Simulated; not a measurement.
# Collinear magnetic orders of CoCu2GeSe4

Wanted: the moments of CoCu2GeSe4 and the energy of each order that was tried.

Calculated with an electronic-structure code; PBEsol with U = 3.5 eV on Co d and U = 6 eV on Cu d; plane-wave spin-polarised DFT, collinear, default PAW files, self-consistent single point.

Most raw output is cut from this account.

In doubt: couplings from runs with rigid moments are approximate, which bears on exchange couplings and what follows from them.

## Step 1: Set-up

It takes space group I-4 (No. 82, tetragonal). The conventional cell has a = 5.600 Å, b = 5.600 Å, c = 11.165 Å, α = 90.00°, β = 90.00°, γ = 90.00°. Co has 4 Se at 2.38 Å nearest. Nearest to Cu lie 4 Se at 2.42 Å. Nearest to Cu lie 4 Se at 2.43 Å. Nearest to Ge lie 4 Se at 2.47 Å. Nearest to Se lie 1 Co at 2.38 Å and 2 Cu at 2.42 to 2.43 Å and 1 Ge at 2.47 Å. Farther neighbours and most contacts between anions are not listed.

## Step 2: Run 1 (ferro +++)

The density is converged from the given moments; the state reached depends on that start.

All moments start parallel, the simplest order.

The input, input.yaml:

```yaml
crystal:
  lattice:
    - [-2.800063, 2.800063, 5.582456]
    - [2.800063, -2.800063, 5.582456]
    - [2.800063, 2.800063, -5.582456]
  atoms:
    - { symbol: Co, position: [0.5, 0.5, 0.0], spin: 3.0 }
    - { symbol: Cu, position: [0.0, 0.0, 0.0], spin: 1.0 }
    - { symbol: Cu, position: [0.25, 0.75, 0.5], spin: 1.0 }
    - { symbol: Ge, position: [0.75, 0.25, 0.5] }
    - { symbol: Se, position: [0.622113, 0.128927, 0.993929] }
    - { symbol: Se, position: [0.871073, 0.865002, 0.493186] }
    - { symbol: Se, position: [0.134998, 0.628184, 0.006071] }
    - { symbol: Se, position: [0.371816, 0.377887, 0.506814] }
magnetization:
  spin_polarized: true
kpoints:
  mp_grid: { grid: [8, 8, 8] }
hamiltonian:
  xc: pbesol
  hubbard:
    sites:
      - { species: Co, l: d, u_eff: 3.5 }
      - { species: Cu, l: d, u_eff: 6.0 }
    projectors: ortho-atomic
scf:
  occupations: { method: fermi_dirac, width: 0.05 }
checkpoint:
  write: ground.run
  compress: false
  write_wavefunctions: false
  write_every: 100000
```

Command:

```bash
$ dft run input.yaml --threads 4 --pin off --max-ram 8192MiB --backend cpu --events-out ev --progress --plain --runs-dir out
```

The job ended after 6.6 min (4 threads of Arm Neoverse V1, shared host; peak memory 5.2 GiB; 26 min of CPU time).

Site moment by atom:

```
atom  site moment (μB)
 Co1              2.32
 Cu2              0.03
 Cu3              0.03
 Ge4              0.01
 Se5              0.05
 Se6              0.05
 Se7              0.05
 Se8              0.05
```

The run ends ferromagnetic, with moments up to 2.32 μB; some typed moments fell under 0.15 μB.

## Step 3: Run 2 (ferri +−−)

Now an order with opposed moments, at the same cutoff and smearing.

To compare like with like, the orbital state of the lowest run so far is carried over.

The input, input.yaml:

```yaml
crystal:
  lattice:
    - [-2.800063, 2.800063, 5.582456]
    - [2.800063, -2.800063, 5.582456]
    - [2.800063, 2.800063, -5.582456]
  atoms:
    - { symbol: Co, position: [0.5, 0.5, 0.0], spin: 3.0 }
    - { symbol: Cu, position: [0.0, 0.0, 0.0], spin: -1.0 }
    - { symbol: Cu, position: [0.25, 0.75, 0.5], spin: -1.0 }
    - { symbol: Ge, position: [0.75, 0.25, 0.5] }
    - { symbol: Se, position: [0.622113, 0.128927, 0.993929] }
    - { symbol: Se, position: [0.871073, 0.865002, 0.493186] }
    - { symbol: Se, position: [0.134998, 0.628184, 0.006071] }
    - { symbol: Se, position: [0.371816, 0.377887, 0.506814] }
magnetization:
  spin_polarized: true
kpoints:
  mp_grid: { grid: [8, 8, 8] }
hamiltonian:
  xc: pbesol
  hubbard:
    occupation_matrices:
      a0_more:
        matrix:
          - [0.9912, 0.0, 0.0, 0.0, 0.0]
          - [0.0, 0.9899, 0.0, 0.0, 0.0]
          - [0.0, 0.0, 0.9899, 0.0, 0.0]
          - [0.0, 0.0, 0.0, 0.987, 0.0054]
          - [0.0, 0.0, 0.0, 0.0054, 0.988]
      a0_less:
        matrix:
          - [0.9803, 0.0, 0.0, 0.0, 0.0]
          - [0.0, 0.2132, 0.0, 0.0, 0.0]
          - [0.0, 0.0, 0.2132, 0.0, 0.0]
          - [0.0, 0.0, 0.0, 0.9223, -0.1761]
          - [0.0, 0.0, 0.0, -0.1761, 0.2582]
      a1_more:
        matrix:
          - [0.9939, 0.0, 0.0, 0.0, 0.0]
          - [0.0, 0.9897, 0.0, 0.0, 0.0]
          - [0.0, 0.0, 0.9897, 0.0, 0.0]
          - [0.0, 0.0, 0.0, 0.9903, -0.0043]
          - [0.0, 0.0, 0.0, -0.0043, 0.9873]
      a1_less:
        matrix:
          - [0.992, 0.0, 0.0, 0.0, 0.0]
          - [0.0, 0.9836, 0.0, 0.0, 0.0]
          - [0.0, 0.0, 0.9836, 0.0, 0.0]
          - [0.0, 0.0, 0.0, 0.9899, -0.004]
          - [0.0, 0.0, 0.0, -0.004, 0.9853]
      a2_more:
        matrix:
          - [0.9884, 0.0, 0.0, 0.0, 0.0]
          - [0.0, 0.9884, 0.0, 0.0, 0.0]
          - [0.0, 0.0, 0.9884, 0.0, 0.0]
          - [0.0, 0.0, 0.0, 0.9956, 0.0]
          - [0.0, 0.0, 0.0, 0.0, 0.9896]
      a2_less:
        matrix:
          - [0.9882, 0.0, 0.0, 0.0, 0.0]
          - [0.0, 0.9849, 0.0, 0.0, 0.0]
          - [0.0, 0.0, 0.9849, 0.0, 0.0]
          - [0.0, 0.0, 0.0, 0.9939, 0.001]
          - [0.0, 0.0, 0.0, 0.001, 0.9839]
    sites:
      - { site: 0, l: d, u_eff: 3.5, starting_ns: [{ spin: up, occupation_matrix: a0_more }, { spin: down, occupation_matrix: a0_less }] }
      - { site: 1, l: d, u_eff: 6.0, starting_ns: [{ spin: up, occupation_matrix: a1_less }, { spin: down, occupation_matrix: a1_more }] }
      - { site: 2, l: d, u_eff: 6.0, starting_ns: [{ spin: up, occupation_matrix: a2_less }, { spin: down, occupation_matrix: a2_more }] }
    projectors: ortho-atomic
scf:
  occupations: { method: fermi_dirac, width: 0.05 }
  lower_state_search: "off"
checkpoint:
  write: ground.run
  compress: false
  write_wavefunctions: false
  write_every: 100000
```

Run time: 2.6 min. Hardware: 4 threads; peak memory 2 GiB.

Site moment by atom:

```csv
atom,site moment (μB)
Co1,2.32
Cu2,0.03
Cu3,0.03
Ge4,0.01
Se5,0.05
Se6,0.05
Se7,0.05
Se8,0.05
```

The run ends ferromagnetic, with moments up to 2.32 μB; some typed moments fell under 0.15 μB.

## Step 4: Start 3: antiferro q=(0,1/2,0) +−+−−+

Wavevectors q are in fractions of the reciprocal vectors of the first cell as typed.

To compare like with like, the orbital state of the lowest run so far is carried over.

The cell is doubled to 16 atoms to hold this order.

input.yaml: that of step 3 with these lines changed.

```diff
@@ -3,13 +3,21 @@
     - [-2.800063, 2.800063, 5.582456]
-    - [2.800063, -2.800063, 5.582456]
+    - [5.600126, -5.600126, 11.164912]
     - [2.800063, 2.800063, -5.582456]
   atoms:
-    - { symbol: Co, position: [0.5, 0.5, 0.0], spin: 3.0 }
-    - { symbol: Cu, position: [0.0, 0.0, 0.0], spin: -1.0 }
-    - { symbol: Cu, position: [0.25, 0.75, 0.5], spin: -1.0 }
-    - { symbol: Ge, position: [0.75, 0.25, 0.5] }
-    - { symbol: Se, position: [0.622113, 0.128927, 0.993929] }
-    - { symbol: Se, position: [0.871073, 0.865002, 0.493186] }
-    - { symbol: Se, position: [0.134998, 0.628184, 0.006071] }
-    - { symbol: Se, position: [0.371816, 0.377887, 0.506814] }
+    - { symbol: Co, position: [0.5, 0.25, 0.0], spin: 3.0 }
+    - { symbol: Co, position: [0.5, 0.75, 0.0], spin: -3.0 }
+    - { symbol: Cu, position: [0.0, 0.0, 0.0], spin: 1.0 }
+    - { symbol: Cu, position: [0.0, 0.5, 0.0], spin: -1.0 }
+    - { symbol: Cu, position: [0.25, 0.375, 0.5], spin: -1.0 }
+    - { symbol: Cu, position: [0.25, 0.875, 0.5], spin: 1.0 }
+    - { symbol: Ge, position: [0.75, 0.125, 0.5] }
+    - { symbol: Ge, position: [0.75, 0.625, 0.5] }
+    - { symbol: Se, position: [0.622113, 0.0644635, 0.993929] }
+    - { symbol: Se, position: [0.622113, 0.5644635, 0.993929] }
+    - { symbol: Se, position: [0.871073, 0.432501, 0.493186] }
+    - { symbol: Se, position: [0.871073, 0.932501, 0.493186] }
+    - { symbol: Se, position: [0.134998, 0.314092, 0.006071] }
+    - { symbol: Se, position: [0.134998, 0.814092, 0.006071] }
+    - { symbol: Se, position: [0.371816, 0.1889435, 0.506814] }
+    - { symbol: Se, position: [0.371816, 0.6889435, 0.506814] }
 magnetization:
@@ -17,3 +25,3 @@
 kpoints:
-  mp_grid: { grid: [8, 8, 8] }
+  mp_grid: { grid: [8, 4, 8] }
 hamiltonian:
@@ -66,4 +74,7 @@
       - { site: 0, l: d, u_eff: 3.5, starting_ns: [{ spin: up, occupation_matrix: a0_more }, { spin: down, occupation_matrix: a0_less }] }
-      - { site: 1, l: d, u_eff: 6.0, starting_ns: [{ spin: up, occupation_matrix: a1_less }, { spin: down, occupation_matrix: a1_more }] }
-      - { site: 2, l: d, u_eff: 6.0, starting_ns: [{ spin: up, occupation_matrix: a2_less }, { spin: down, occupation_matrix: a2_more }] }
+      - { site: 1, l: d, u_eff: 3.5, starting_ns: [{ spin: up, occupation_matrix: a0_less }, { spin: down, occupation_matrix: a0_more }] }
+      - { site: 2, l: d, u_eff: 6.0, starting_ns: [{ spin: up, occupation_matrix: a1_more }, { spin: down, occupation_matrix: a1_less }] }
+      - { site: 3, l: d, u_eff: 6.0, starting_ns: [{ spin: up, occupation_matrix: a1_less }, { spin: down, occupation_matrix: a1_more }] }
+      - { site: 4, l: d, u_eff: 6.0, starting_ns: [{ spin: up, occupation_matrix: a2_less }, { spin: down, occupation_matrix: a2_more }] }
+      - { site: 5, l: d, u_eff: 6.0, starting_ns: [{ spin: up, occupation_matrix: a2_more }, { spin: down, occupation_matrix: a2_less }] }
     projectors: ortho-atomic
```

It took 6.5 min on 4 threads; peak memory 7.5 GiB.

Residual by cycle:

cycle, log10 residual and a bar from the least value:
```
        1        1.5 ##############################
        2        0.7 #####################
        3        0.2 ################
        4       -0.3 ###########
        5       -1.3
```

The run was cut off at its time limit.

After 5 cycles the residual stands at 0.052.

## Step 5: Start 4: antiferro q=(0,0,1/2) +−+−+−

To compare like with like, the orbital state of the lowest run so far is carried over.

The cell is doubled to 16 atoms to hold this order.

The input, input.yaml:

```yaml
crystal:
  lattice:
    - [-2.800063, 2.800063, 5.582456]
    - [2.800063, -2.800063, 5.582456]
    - [5.600126, 5.600126, -11.164912]
  atoms:
    - { symbol: Co, position: [0.5, 0.5, 0.0], spin: 3.0 }
    - { symbol: Co, position: [0.5, 0.5, 0.5], spin: -3.0 }
    - { symbol: Cu, position: [0.0, 0.0, 0.0], spin: 1.0 }
    - { symbol: Cu, position: [0.0, 0.0, 0.5], spin: -1.0 }
    - { symbol: Cu, position: [0.25, 0.75, 0.25], spin: 1.0 }
    - { symbol: Cu, position: [0.25, 0.75, 0.75], spin: -1.0 }
    - { symbol: Ge, position: [0.75, 0.25, 0.25] }
    - { symbol: Ge, position: [0.75, 0.25, 0.75] }
    - { symbol: Se, position: [0.622113, 0.128927, 0.4969645] }
    - { symbol: Se, position: [0.622113, 0.128927, 0.9969645] }
    - { symbol: Se, position: [0.871073, 0.865002, 0.246593] }
    - { symbol: Se, position: [0.871073, 0.865002, 0.746593] }
    - { symbol: Se, position: [0.134998, 0.628184, 0.0030355] }
    - { symbol: Se, position: [0.134998, 0.628184, 0.5030355] }
    - { symbol: Se, position: [0.371816, 0.377887, 0.253407] }
    - { symbol: Se, position: [0.371816, 0.377887, 0.753407] }
magnetization:
  spin_polarized: true
kpoints:
  mp_grid: { grid: [8, 8, 4] }
hamiltonian:
  xc: pbesol
  hubbard:
    occupation_matrices:
      a0_more:
        matrix:
          - [0.9912, 0.0, 0.0, 0.0, 0.0]
          - [0.0, 0.9899, 0.0, 0.0, 0.0]
          - [0.0, 0.0, 0.9899, 0.0, 0.0]
          - [0.0, 0.0, 0.0, 0.987, 0.0054]
          - [0.0, 0.0, 0.0, 0.0054, 0.988]
      a0_less:
        matrix:
          - [0.9803, 0.0, 0.0, 0.0, 0.0]
          - [0.0, 0.2132, 0.0, 0.0, 0.0]
          - [0.0, 0.0, 0.2132, 0.0, 0.0]
          - [0.0, 0.0, 0.0, 0.9223, -0.1761]
          - [0.0, 0.0, 0.0, -0.1761, 0.2582]
      a1_more:
        matrix:
          - [0.9939, 0.0, 0.0, 0.0, 0.0]
          - [0.0, 0.9897, 0.0, 0.0, 0.0]
          - [0.0, 0.0, 0.9897, 0.0, 0.0]
          - [0.0, 0.0, 0.0, 0.9903, -0.0043]
          - [0.0, 0.0, 0.0, -0.0043, 0.9873]
      a1_less:
        matrix:
          - [0.992, 0.0, 0.0, 0.0, 0.0]
          - [0.0, 0.9836, 0.0, 0.0, 0.0]
          - [0.0, 0.0, 0.9836, 0.0, 0.0]
          - [0.0, 0.0, 0.0, 0.9899, -0.004]
          - [0.0, 0.0, 0.0, -0.004, 0.9853]
      a2_more:
        matrix:
          - [0.9884, 0.0, 0.0, 0.0, 0.0]
          - [0.0, 0.9884, 0.0, 0.0, 0.0]
          - [0.0, 0.0, 0.9884, 0.0, 0.0]
          - [0.0, 0.0, 0.0, 0.9956, 0.0]
          - [0.0, 0.0, 0.0, 0.0, 0.9896]
      a2_less:
        matrix:
          - [0.9882, 0.0, 0.0, 0.0, 0.0]
          - [0.0, 0.9849, 0.0, 0.0, 0.0]
          - [0.0, 0.0, 0.9849, 0.0, 0.0]
          - [0.0, 0.0, 0.0, 0.9939, 0.001]
          - [0.0, 0.0, 0.0, 0.001, 0.9839]
    sites:
      - { site: 0, l: d, u_eff: 3.5, starting_ns: [{ spin: up, occupation_matrix: a0_more }, { spin: down, occupation_matrix: a0_less }] }
      - { site: 1, l: d, u_eff: 3.5, starting_ns: [{ spin: up, occupation_matrix: a0_less }, { spin: down, occupation_matrix: a0_more }] }
      - { site: 2, l: d, u_eff: 6.0, starting_ns: [{ spin: up, occupation_matrix: a1_more }, { spin: down, occupation_matrix: a1_less }] }
      - { site: 3, l: d, u_eff: 6.0, starting_ns: [{ spin: up, occupation_matrix: a1_less }, { spin: down, occupation_matrix: a1_more }] }
      - { site: 4, l: d, u_eff: 6.0, starting_ns: [{ spin: up, occupation_matrix: a2_more }, { spin: down, occupation_matrix: a2_less }] }
      - { site: 5, l: d, u_eff: 6.0, starting_ns: [{ spin: up, occupation_matrix: a2_less }, { spin: down, occupation_matrix: a2_more }] }
    projectors: ortho-atomic
scf:
  occupations: { method: fermi_dirac, width: 0.05 }
  lower_state_search: "off"
checkpoint:
  write: ground.run
  compress: false
  write_wavefunctions: false
  write_every: 100000
```

It took 6.5 min on 4 threads; peak memory 7.5 GiB.

Residual by cycle:

cycle, log10 residual and a bar from the least value:
```
        1        1.4 ##############################
        2        0.7 #####################
        3        0.2 ################
        4       -0.3 ###########
        5       -1.3
```

The run was cut off at its time limit.

After 5 cycles the residual stands at 0.052.

## Step 6: Ranking

Lowest of the starts tried; no proof of the ground state; magnetic atoms are those with over 0.25 μB in the lowest state with moments; «order kept» is no where a typed moment turned over or fell under 0.15 μB. Ranking, by row:

```
typed order    final state  order kept  energy over the lowest (meV an atom)  energy (meV a magnetic atom)  largest moment (μB)  net moment (μB a cell)  atoms
  ferro +++  ferromagnetic          no                                     0                             0                2.325                   2.998      8
  ferri +--  ferromagnetic          no                                     0                             0                2.325                   2.998      8
```

## Step 7: Results

```json
{
  "lowest state found": "ferromagnetic (typed ferro +++)",
  "largest site moment in that state": "2.32 μB",
  "net moment a cell in that state": "3 μB"
}
```

What this shows: Of the runs that finished, the ferromagnetic state from the start «ferro +++» lies lowest, with moments up to 2.32 μB. A coupling run on the lowest state with moments reads a negative rotation (-37 meV a cell at q = (0.00, -0.50, 0.00) of its cell, a point of a coarse mesh), so another order, collinear or not, may lie lower; for orders in the ranking the self-consistent energies outweigh this reading. Not in the ranking, since the run did not finish: «antiferro q=(0,1/2,0) +−+−−+» and «antiferro q=(0,0,1/2) +−+−+−».

**Limits.** Only 1 distinct collinear end states were compared; further patterns, canted and longer-period orders are not in the ranking. The cell is a computed entry of a database, at its computed volume; whether it is the phase that this substance takes at low temperature was not checked, so the results belong to this structure alone.

[Logs and program files are shortened in this print: banners, set-up blocks, solver, clock and traceback lines can be left out without a mark of their own.]

[Logs are printed without paths, hosts, clocks, repeated set-up lines and the standing remarks that a program may print on its own settings, such as how far it seeks lower states.]

[Hosts, paths, dates, database ids (printed as entryN), source tags and the programs' standing remarks are cut or masked in the printed files.]

[Where a cell is said to come from a database of computed structures, the database is the Materials Project.]
